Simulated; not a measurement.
# GaN (P6_3mc): Lu_Ga, q = +1, part 2 of 2

Aim: the structure, spin and electronic states of Lu_Ga in GaN (P6_3mc) with charge +1. The model is a cell of 72 host atoms with 1 Ga taken out and 1 Lu put in.

Plane-wave PAW DFT, r2SCAN; relaxation and single points of a defect supercell at fixed charge in a uniform background.

So far: Starting point; Geometry, r2SCAN.

## 2. Geometry, r2SCAN (continued)

Level of this step: plane-wave PAW DFT, r2SCAN; relaxation of all atoms of a defect supercell at fixed charge in a uniform background; PAW set soft_1.

The steps of the relaxation:

| step | energy less that of the first step (eV) | largest force component (eV/Å) |
| --- | --- | --- |
| 1 | 0.0000 | 4.6711 |
| 2 | -2.4233 | 0.9175 |
| 3 | -2.9192 | 0.1548 |
| 4 | -2.9133 | 0.1705 |
| 5 | -2.9226 | 0.0815 |
| 6 | -2.9261 | 0.0260 |
| 7 | -2.9263 | 0.0035 |

Relaxation step 4 was tried and not accepted.

The atoms that moved most (Å, from the sites as typed, ahead of the random displacement, the mean shift of all atoms taken out):

| atom | dx | dy | dz | length |
| --- | --- | --- | --- | --- |
| N35 | 0.168 | -0.099 | -0.071 | 0.208 |
| N43 | -0.012 | 0.178 | -0.066 | 0.190 |
| N11 | -0.159 | -0.078 | -0.068 | 0.190 |
| N40 | 0.006 | -0.002 | 0.145 | 0.145 |
| Ga33 | 0.052 | -0.029 | -0.041 | 0.072 |
| Ga41 | 0.006 | 0.044 | -0.035 | 0.056 |
| Ga9 | -0.033 | -0.026 | -0.036 | 0.055 |
| Ga37 | 0.017 | -0.009 | 0.047 | 0.051 |

The largest force component ends at 0.0035 eV/Å, within the tolerance of 0.02 eV/Å. The energy fell by 2.93 eV, counted from the randomly displaced start.

Neighbours of Lu34 at the end:

| atom | distance (Å) |
| --- | --- |
| N11 | 2.126 |
| N43 | 2.127 |
| N35 | 2.128 |
| N40 | 2.143 |
| N36 | 3.141 |
| Ga9 | 3.198 |
| Ga41 | 3.198 |
| Ga33 | 3.202 |
| Ga26 | 3.209 |
| Ga58 | 3.210 |
| Ga2 | 3.215 |
| Ga66 | 3.217 |
| Ga10 | 3.229 |
| Ga42 | 3.230 |
| Ga37 | 3.257 |
| Ga13 | 3.260 |

## 3. Single point on the relaxed structure

The relaxed structure is kept and the sampling changed to a 2×2×2 shifted mesh. This run also reports how far each state near the gap is spread, and the spin density at the nuclei.

The sampling is now a 2×2×2 shifted mesh.

The input, qp1_M1.point/input.yaml:

```yaml
crystal:
  checkpoint: "../qp1_M1.relax.run"
  host: checkpoint
total_charge: 1
basis:
  ecutwfc: 500
  xc_grid: 2
hamiltonian:
  xc: r2scan
  pseudopotentials: { kind: paw, paw: { folder: soft_1 } }
kpoints:
  mp_grid: { grid: [2, 2, 2], shift: [0.5, 0.5, 0.5] }
magnetization:
  spin_polarized: true
  initial_magnetization: 1
  spin_locking: { lock_magnetization: hard }
scf:
  occupations: { method: fermi_dirac, width: 0.01 }
  max_iter: 60
output:
  forces: true
  eigenvalues: true
  charged_corrections:
    epsilon: [5.83, 5.83, 6.02]
    static_epsilon: [10.1, 10.1, 11.19]
    defect_position: [0.444444, 0.555556, 0.499553]
  eigenstates: { localisation: true }
  populations: true
  efg: {}
  band_densities: [{ bands: [v1, v1] }, { bands: [c1, c1] }]
  write_density: true
  write_potential: true
  volumetric_format: npy
  elf: true
checkpoint:
  read: "../qp1_M1.relax.run"
  write: "../qp1_M1.point.run"
  compress: false
  write_wavefunctions: false
  write_every: 100000
```

Command:

```
dft run input.yaml --threads 4 --pin off --max-ram 15073MiB --backend cpu --events-out ev --progress --plain --runs-dir out
```

Numbers of over 12 decimals in the logs are rounded to 6 here.

Output:

```text
[...]
crystal.checkpoint: the structure is that of <dir>, a `relax` run, at its step 7: its result, under r2scan at a charge of 1 e; 72 atoms read, 0 with a starting moment; crystal.structure_sha256 for this input is
Lu: projections on atomic orbitals take those of the free atom [Kr 4d10] 4f14 5s2 5p6 5d1 6s2, of charge +0.00 (hamiltonian.pseudopotentials.projection_atoms); the dataset's partial waves leave at most 4.6e-5 of an orbital's norm unspanned inside its sphere
Lu: output.efg is read without spin–orbit coupling, which moves field gradients at and beside such atoms by some per cent and up to a factor of two; PAW files take it under magnetization.noncollinear and magnetization.spin_orbit
[...]
Crystal: 72 atoms, lattice volume = 818.845 Å³
Basis set: ecut = 500 eV, 20899 PW (Γ), exchange–correlation on 144×144×160 points (8 copies of the dense FFT grid, shifted against one another)
Bands: 402, of which v1, the nominal top of the filled ones, is band 330 counted from 1 (329 counted from 0)
Symmetry: 1 space group operations
[...]
k-points: 4 of 8 (time reversal used)
[...]
Stability of the state it starts from, as read at its close in the collinear treatment: not read, because the mixer in use, unlike msr1, does not test its closes by its own steps (another_mixer); its run was given moments
Starting moments: Σ|m| = 1 μB on 72 of 72 sites; this step starts from the density that it was given
[...]
SCF iter  12: F=-161314.951528 eV  HF=-161314.951528 eV  |F-HF|=4.95e-10  |Δ(HF+E_count)|=   1.99e-8  Δρ=1.28e-6 (↑1.28e-6 ↓1.24e-6)  dr2=3.15e-8  dr2_τ=3.09e-10  dr2_m=4.55e-10  M=1.000 μB ∫|m|=1.228 μB  ethr=1.40e-11  ⟨swp⟩=8.0  Hψ=19568  notcnv=0
SCF 1 converged in 12 iterations: F = -161314.951528 eV  dr2 = 3.15e-8
[...]
this state was not tested for a lower state beside it, because the mixer in use, unlike msr1, does not test its closes by its own steps (another_mixer; see scf.mixing.algorithm and scf.lower_state_search)
SCF converged after 12 iterations
Magnetization: 1.0000 μB (330.0000 up, 329.0000 down)
Absolute magnetization: 1.2291 μB (∫|ρ↑−ρ↓|, with the PAW one-centre terms)
[...]
Per-site moments (μB) at R_I (Å): [(0.000809433, 0.800528), (0.000847117, 0.791810), (0.022606, 0.803490), [... 69 left out ...]
Free energy (F): -161314.951528 eV
[...]
Internal energy: -161314.946815 eV  (E = F + TS)
E sigma→0 (E₀):  -161314.949172 eV
Entropy (-TS):   -0.004713 eV (-0.065 meV/atom)
Fermi energy:    9.525989 (↑ 11.264536, ↓ 9.503913) eV
[...]
--- Forces (eV/Å), atoms counted from 1 ---
  atom   1  Ga    -0.00236776     0.08080158     0.00522542
  atom   2  Ga     0.01908970     0.04060604    -0.08273677
  [... 7 atoms left out ...]
  atom  10  Ga     0.02183829    -0.12573242    -0.07850669
  atom  11  N      0.07847276    -0.06938484     0.03484675
  [... 22 atoms left out ...]
  atom  34  Lu    -0.02849612     0.03518600    -0.06324152
  atom  35  N     -0.07024614     0.05880183     0.00970226
  atom  36  N      0.01378042     0.00008881    -0.01448956
  [... 3 atoms left out ...]
  atom  40  N     -0.02600292    -0.00453762     0.14128410
  [... 1 atom left out ...]
  atom  42  Ga     0.14587396     0.06933040    -0.10100717
  atom  43  N      0.10725699    -0.04079222     0.01728003
  [... 22 atoms left out ...]
  atom  66  Ga    -0.06599848    -0.05519717    -0.07872542
  [... 6 atoms left out ...]
  max |Σ_I F_I| component: 1.13e-2 eV/Å
--- PAW observables at the nuclei: V_zz in 10²¹ V/m², potentials from the cell's mean, atoms counted from 1 ---
  [... 2 lines on atoms farther from the defect left out ...]
  atom   2  Ga V_zz =    +1.840410   η = 0.7532   by run symmetry: allowed
            electrostatic potential = -4135.585403 V   contact ρ = 191344.648535 e/Å³   contact ρ_s (e/Å³): all electrons -0.180588, valence -0.178527
  [... 14 lines on atoms farther from the defect left out ...]
  atom  10  Ga V_zz =    -1.549420   η = 0.9997   by run symmetry: allowed
[...]
atom  11  N  V_zz =    -4.711939   η = 0.0151   by run symmetry: allowed
[...]
atom  34  Lu V_zz =    -2.809284   η = 0.8397   by run symmetry: allowed
[...]
atom  35  N  V_zz =    -4.801956   η = 0.0250   by run symmetry: allowed
[...]
atom  36  N  V_zz =    -0.173645   η = 0.7450   by run symmetry: allowed
[...]
atom  40  N  V_zz =    -4.570248   η = 0.0251   by run symmetry: allowed
[...]
atom  42  Ga V_zz =    -1.533825   η = 0.8810   by run symmetry: allowed
[...]
atom  43  N  V_zz =    -4.697919   η = 0.0164   by run symmetry: allowed
[...]
atom  66  Ga V_zz =    +1.790328   η = 0.8635   by run symmetry: allowed
[...]
F Makov-Payne    = n/a  (the rows are of the electrons' constant alone; dft place-levels tells what screens the charge)
[...]
--- Band table (eV; the first three rows and the last of 8) ---
[...]
[... further k-points left out ...]
--- Löwdin populations: 72 sites ---
  site symbol       q [e]    m [muB]
     0     Ga     12.1366    -0.0048
     1     Ga     12.1478    -0.0043
  [... 7 atoms left out ...]
     9     Ga     12.1464    -0.0048
    10      N      5.7874     0.0320
  [... 22 atoms left out ...]
    33     Lu     24.0884     0.0111
    34      N      5.7857     0.0421
    35      N      5.7975     0.0449
  [... 3 atoms left out ...]
    39      N      5.7930     0.0206
  [... 1 atom left out ...]
    41     Ga     12.1466    -0.0049
    42      N      5.7870     0.0331
  [... 22 atoms left out ...]
    65     Ga     12.1475    -0.0044
  [... 6 atoms left out ...]
  spilling = 0.001699 (of n_electrons = 659.000000)
--- Band densities, each state counted as filled ---
  window                                       electrons  max residual (eV)  cut levels
  bands: [v1, v1]                    1.000000 + 1.000000             1.4e-4           0
  bands: [c1, c1]                    1.000000 + 1.000000             2.6e-4           0
```

Run time: 12 min. Hardware: 4 threads of Arm Neoverse V1, shared host; peak memory 8.2 GiB.

The column dr2 measures how far the density is from self-consistency, as an energy; F and HF (Harris–Foulkes) agree once it is small.

Under r2SCAN at a 2×2×2 shifted mesh the largest force component on this structure is 0.15 eV/Å, so it isn't at rest in these settings.

From eigenstates.tsv, first k-point; energies on the run's zero. The participation number counts the atoms that a state is spread over, of 72; bands count from 0.

| spin | band | energy (eV) | occupation | participation | largest share on | share |
| --- | --- | --- | --- | --- | --- | --- |
| down | 324 | 9.098 | 1.00 | 45.1 | N39 | 0.04 |
| down | 325 | 9.166 | 1.00 | 41.6 | N43 | 0.04 |
| down | 326 | 9.220 | 1.00 | 33.1 | N11 | 0.08 |
| down | 327 | 9.330 | 1.00 | 34.9 | N35 | 0.09 |
| down | 328 | 9.403 | 1.00 | 46.1 | N51 | 0.04 |
| down | 329 | 9.489 | 0.81 | 25.3 | N35 | 0.11 |
| down | 330 | 13.637 | 0.00 | 68.8 | N19 | 0.02 |
| down | 331 | 14.354 | 0.00 | 58.4 | Lu34 | 0.04 |
| down | 332 | 14.432 | 0.00 | 59.7 | N36 | 0.03 |
| down | 333 | 14.581 | 0.00 | 60.1 | Lu34 | 0.06 |
| down | 334 | 14.684 | 0.00 | 61.2 | Lu34 | 0.04 |
| up | 324 | 9.046 | 1.00 | 43.8 | N3 | 0.05 |
| up | 325 | 9.124 | 1.00 | 41.9 | N43 | 0.04 |
| up | 326 | 9.171 | 1.00 | 33.4 | N11 | 0.07 |
| up | 327 | 9.277 | 1.00 | 31.1 | N35 | 0.10 |
| up | 328 | 9.355 | 1.00 | 46.6 | N51 | 0.04 |
| up | 329 | 9.428 | 1.00 | 31.2 | N35 | 0.09 |
| up | 330 | 13.603 | 0.00 | 68.9 | N19 | 0.02 |
| up | 331 | 14.330 | 0.00 | 58.9 | Lu34 | 0.04 |
| up | 332 | 14.405 | 0.00 | 59.7 | N36 | 0.03 |
| up | 333 | 14.568 | 0.00 | 59.0 | Lu34 | 0.06 |
| up | 334 | 14.667 | 0.00 | 61.4 | Lu34 | 0.04 |

Löwdin populations of the atoms near the centre, and their excess over far atoms of the same element, which can also hold differences between inequivalent host sites (the log counts sites from 0):

| atom | distance from the centre (Å) | electrons | excess |
| --- | --- | --- | --- |
| Lu34 | 0.04 | 24.088 | - |
| N40 | 2.10 | 5.793 | -0.012 |
| N43 | 2.13 | 5.787 | -0.018 |
| N11 | 2.13 | 5.787 | -0.018 |
| N35 | 2.15 | 5.786 | -0.019 |
| N36 | 3.18 | 5.798 | -0.008 |
| Ga2 | 3.22 | 12.148 | 0.012 |
| Ga66 | 3.22 | 12.148 | 0.012 |

The atoms' spheres hold 0.91 of the 1 μB, none over 0.04 μB.

Isotropic hyperfine couplings from the contact spin densities (Fermi contact term with core polarisation, no dipolar part), the largest:

| atom | isotope | distance from the centre (Å) | contact spin density (e/Å³) | A (MHz) |
| --- | --- | --- | --- | --- |
| Ga50 | 69Ga | 5.51 | -0.237 | -37.8 |
| Ga25 | 69Ga | 5.50 | -0.235 | -37.4 |
| Ga57 | 69Ga | 5.50 | -0.232 | -37.0 |
| Ga33 | 69Ga | 3.24 | -0.232 | -36.9 |
| Ga41 | 69Ga | 3.23 | -0.229 | -36.5 |
| Ga9 | 69Ga | 3.23 | -0.228 | -36.3 |
| Ga26 | 69Ga | 3.22 | -0.221 | -35.2 |
| Ga49 | 69Ga | 5.51 | -0.220 | -35.1 |
| Ga42 | 69Ga | 3.22 | -0.220 | -35.0 |
| Ga58 | 69Ga | 3.22 | -0.218 | -34.7 |

Spin density in the ac plane at fractional y = 0.556, through the centre, with atoms of Ga and N and Lu within 0.45 Å of it.

Ten even steps from '_' (-0.06 × 1e-2 e/Å³) to '@' (2.48 × 1e-2 e/Å³), each cell a mean:
```
____....________..______..______....______..______....
______________....______________....______________....
______________________________________________________
______________________________________________________
______________________________________________________
____......____________::::..____________....__________
__::==++==..________..==++--..________::==++--..______
__::****==..________..==++--..________::++**++..______
__..::--..____________..::..__________..::--::________
______________________________________________________
______________________________________________________
____::--____________..----::..__________..--..________
____....______________..::________________..______....
________________________..______..________________....
______________________________________________________
______________________________________________________
______________________________________________________
____......____________..::..____________......________
__--****++..________--%%@@##::________::++**++..______
..==@@%%##::______..==@@@@%%::________--%%%%##::______
__::--==::..________..--==::..________..--==::..______
______________________________________________________
______________________________________________________
____..--______________..--______________..--__________
```
Columns run along a (9.5 Å), rows up along c (10.4 Å). Atoms in or near the plane, at fractional coordinates: Ga at (0.11, 0.50), N at (0.11, 0.19), Ga at (0.11, 0.00), N at (0.11, 0.69), Lu at (0.45, 0.50), N at (0.44, 0.19), Ga at (0.44, 0.00), N at (0.44, 0.70), Ga at (0.78, 0.50), N at (0.78, 0.19), Ga at (0.78, 0.00), N at (0.78, 0.69).

ELF in the ac plane at fractional y = 0.556, through the centre, with atoms of Ga and N and Lu within 0.45 Å of it. It is the smooth field of the valence electrons, not physical close to the nuclei.

Ten even steps from '_' (0.03) to '@' (0.85), each cell a mean:
```
--..______::++####--..______::++####--..______::++##**
==::......--**####==::......--**####==::......--**####
--........::==++++--..____..::==++++--........::==++++
..__________..::::..__________..::::..__________..::::
..::----::..........--++**++::........::----::........
--##%%%%%%++::....==%%@@@@@@**::....--##%%%%%%++::....
**@@##++%%%%==..::**@@++--##%%==..::**@@##++%%%%--..::
**@@++::##%%==..::**@@##++%%%%==..::##@@++::##%%==..::
++%%@@%%@@##--__..==##%%%%%%**--__..++%%@@%%@@##--__..
::==++++++--..______..----::..______::==++++++--..____
......__........__..**%%%%##==____........__..........
::..______::----..--@@@@%%@@##..::--::..______..--====
--..______::++**--::%%@@@@@@**::==**--..______::++##**
==::......--**##++..==%%@@##::::****==::......--**####
--........::==++++..__..::..__--++++--........::==++++
..__________::::::..__________..::::..__________::::::
..::----::..........--====--::..........::--::........
--##%%%%##++::....--##%%%%%%**::....--**%%%%%%++::....
**@@##++@@%%--..::**@@##==%%%%==..::++@@##++%%%%==..::
##@@++::##%%==..::**@@++--##%%==..::**@@++::##%%==..::
++%%@@%%@@##--__..++%%@@@@@@##--__..++%%@@%%@@##--__..
::==++++++--..____::--==++==--..____::==++++++--..____
........................__............................
::..______::--====::..______::--====::..______..--====
```
Columns run along a (9.5 Å), rows up along c (10.4 Å). Atoms in or near the plane, at fractional coordinates: Ga at (0.11, 0.50), N at (0.11, 0.19), Ga at (0.11, 0.00), N at (0.11, 0.69), Lu at (0.45, 0.50), N at (0.44, 0.19), Ga at (0.44, 0.00), N at (0.44, 0.70), Ga at (0.78, 0.50), N at (0.78, 0.19), Ga at (0.78, 0.00), N at (0.78, 0.69).

Electrostatic potential energy in the ac plane at fractional y = 0.556, through the centre, with atoms of Ga and N and Lu within 0.45 Å of it. With pseudopotentials it is smooth inside the atoms' cores, unlike the true potential.

Values in eV, 13 rows by 16 columns, each cell a mean:
```
  5  19  16   6  11   8  11  21   5  11  10   6  22  10   8  11
 12   9  10  12  12  12  11  10  12  12  12  11   9  11  12  12
 10  12  12   9   5   8  12  11  11   6   6  11  12  12   8   5
  6 -21 -18   7   4   7 -15 -32   0   5   5   0 -26  -7   6   4
 10 -15 -12  11  12  12   0 -10   8  12  12   4 -19  -2  12  12
  6  12   9   8  12   7 -13 -21  -3  10  11   5  14   7  10  12
  5  35  29   4  11   0 -36 -38 -23   8  10   9  38  21   6  11
  9   6   6  10  12   9  -7 -15   1  11  12   7   6   6  11  12
 12  13  13  12  11  11  11  11  11  11  11  13  13  13  11  10
  8   2   3   8   3   7   4  -3   8   4   4   9   0   6   5   2
  6 -31 -27   8   8  10 -17 -34   0   9   9  -2 -36 -15   9   8
 11   0   2  11  13  12   5   1   9  13  13   8  -2   5  12  13
  4  28  24   5  12   6  19  32   6  11  10   8  32  15   7  12
```
Columns run along a (9.5 Å; values clipped at the 3rd and 97th percentile), rows up along c (10.4 Å). Atoms in or near the plane, at fractional coordinates: Ga at (0.11, 0.50), N at (0.11, 0.19), Ga at (0.11, 0.00), N at (0.11, 0.69), Lu at (0.45, 0.50), N at (0.44, 0.19), Ga at (0.44, 0.00), N at (0.44, 0.70), Ga at (0.78, 0.50), N at (0.78, 0.19), Ga at (0.78, 0.00), N at (0.78, 0.69).

From the caveats of place-levels on the r2SCAN run of this state at a 2×2×2 shifted mesh, each cut to its opening words:

- charge +1 (1 μB): it parts from the run at its places by a charge that spreads by about 3.3 Å along one vector (1.4 Å or more is wide), by its potential at epsilon [5.83, 5.83, [...]
- charge +1 (1 μB): a band-filling correction moves a carrier to the host's band edge, which changes its energy by -0.300 eV
- charge +1 (1 μB): its alignment with the host at atomic sites is doubtful: the mean over the far sites moves by +0.0528 eV from their farther parts to their nearer, more than [...]
- charge +1 (1 μB): the host's ions (past the first shell or, of a walk that freed a part, those that it held) aren't shown at rest: they stand up to 0.074 Å off their sites, 1.64 [...]
- charge +1 (1 μB): its displacements don't fall off away from the defect: farther atoms stand 0.012 Å off the host's places
- charge +1 (1 μB): its moments are held at its close (magnetization.spin_locking), by a field of 0.022 eV a Bohr magneton, and its energy and levels are of the state that this [...]
- charge +1 (1 μB): flagged: stability check not made

## 4. Outcome

```
charge                                                                 : +1
total moment                                                           : 1.00 μB, locked in the input
energy gained in the first finished relaxation of this state as set up : 2.93 eV, from the randomly displaced start
largest displacement from the ideal sites                              : 0.21 Å
neighbours of Lu34                                                     : N 2.13, N 2.13, N 2.13, N 2.14, N 3.14, Ga 3.20, Ga 3.20, Ga 3.20, Ga 3.21, Ga 3.21, Ga 3.22, Ga 3.22, Ga 3.23, Ga 3.23 Å
move of Lu34 off its site                                              : 0.05 Å
states at the filling edge                                             : filled in part
```

What this shows: At charge +1 the cell relaxes by 2.93 eV from its start (a figure that depends in part on that start) in its first finished relaxation; after the last one (r2SCAN) atoms stand up to 0.21 Å from the ideal sites. place-levels (r2SCAN) holds charge +1 at 1 μB, and puts (+1/0) at 0.00 eV (with band filling) above the valence top, with a gap of 2.35 eV. The energy fell by 2.926 eV from the randomly displaced start; against the sites as typed, N35 ends farthest off, by 0.21 Å, once the mean shift is taken out. Against a neutral run at the same places, place-levels reads the difference in charge as wide (3.32 Å where it is widest against the cell, wide from 1.43 Å); the carrier so read can be that of either run. Under r2SCAN at a 2×2×2 shifted mesh, some levels at the filling edge are filled in part, under a smearing of 0.01 eV. Under r2SCAN at a 2×2×2 shifted mesh, the place-levels run that reads this state adds a band-filling term of -0.30 eV, which it does where it finds carriers beyond a band edge of the host. Under r2SCAN the spin or a carrier reads as spread out; as far as it is, those hyperfine couplings shrink as the cell grows and aren't those of a centre alone. Limits: r2SCAN makes the gap too small and tends to spread out bound carriers; spin–orbit coupling, which can matter with heavy atoms, is left out; force components of up to 0.15 eV/Å remain in a run at the final settings.

[Logs are printed without paths, hosts, clocks, repeated set-up lines and the standing remarks that a program may print on its own settings, such as how far it seeks lower states.]

[Hosts, paths, dates, database ids (printed as entryN), source tags and the programs' standing remarks are cut or masked in the printed files.]

[A defect's name tells the site on which it was built; relaxed atoms can leave that site.]

[For some hosts the program warned that the k-mesh of the response run may be too coarse for force constants and the static dielectric constant; such warnings are not shown here.]
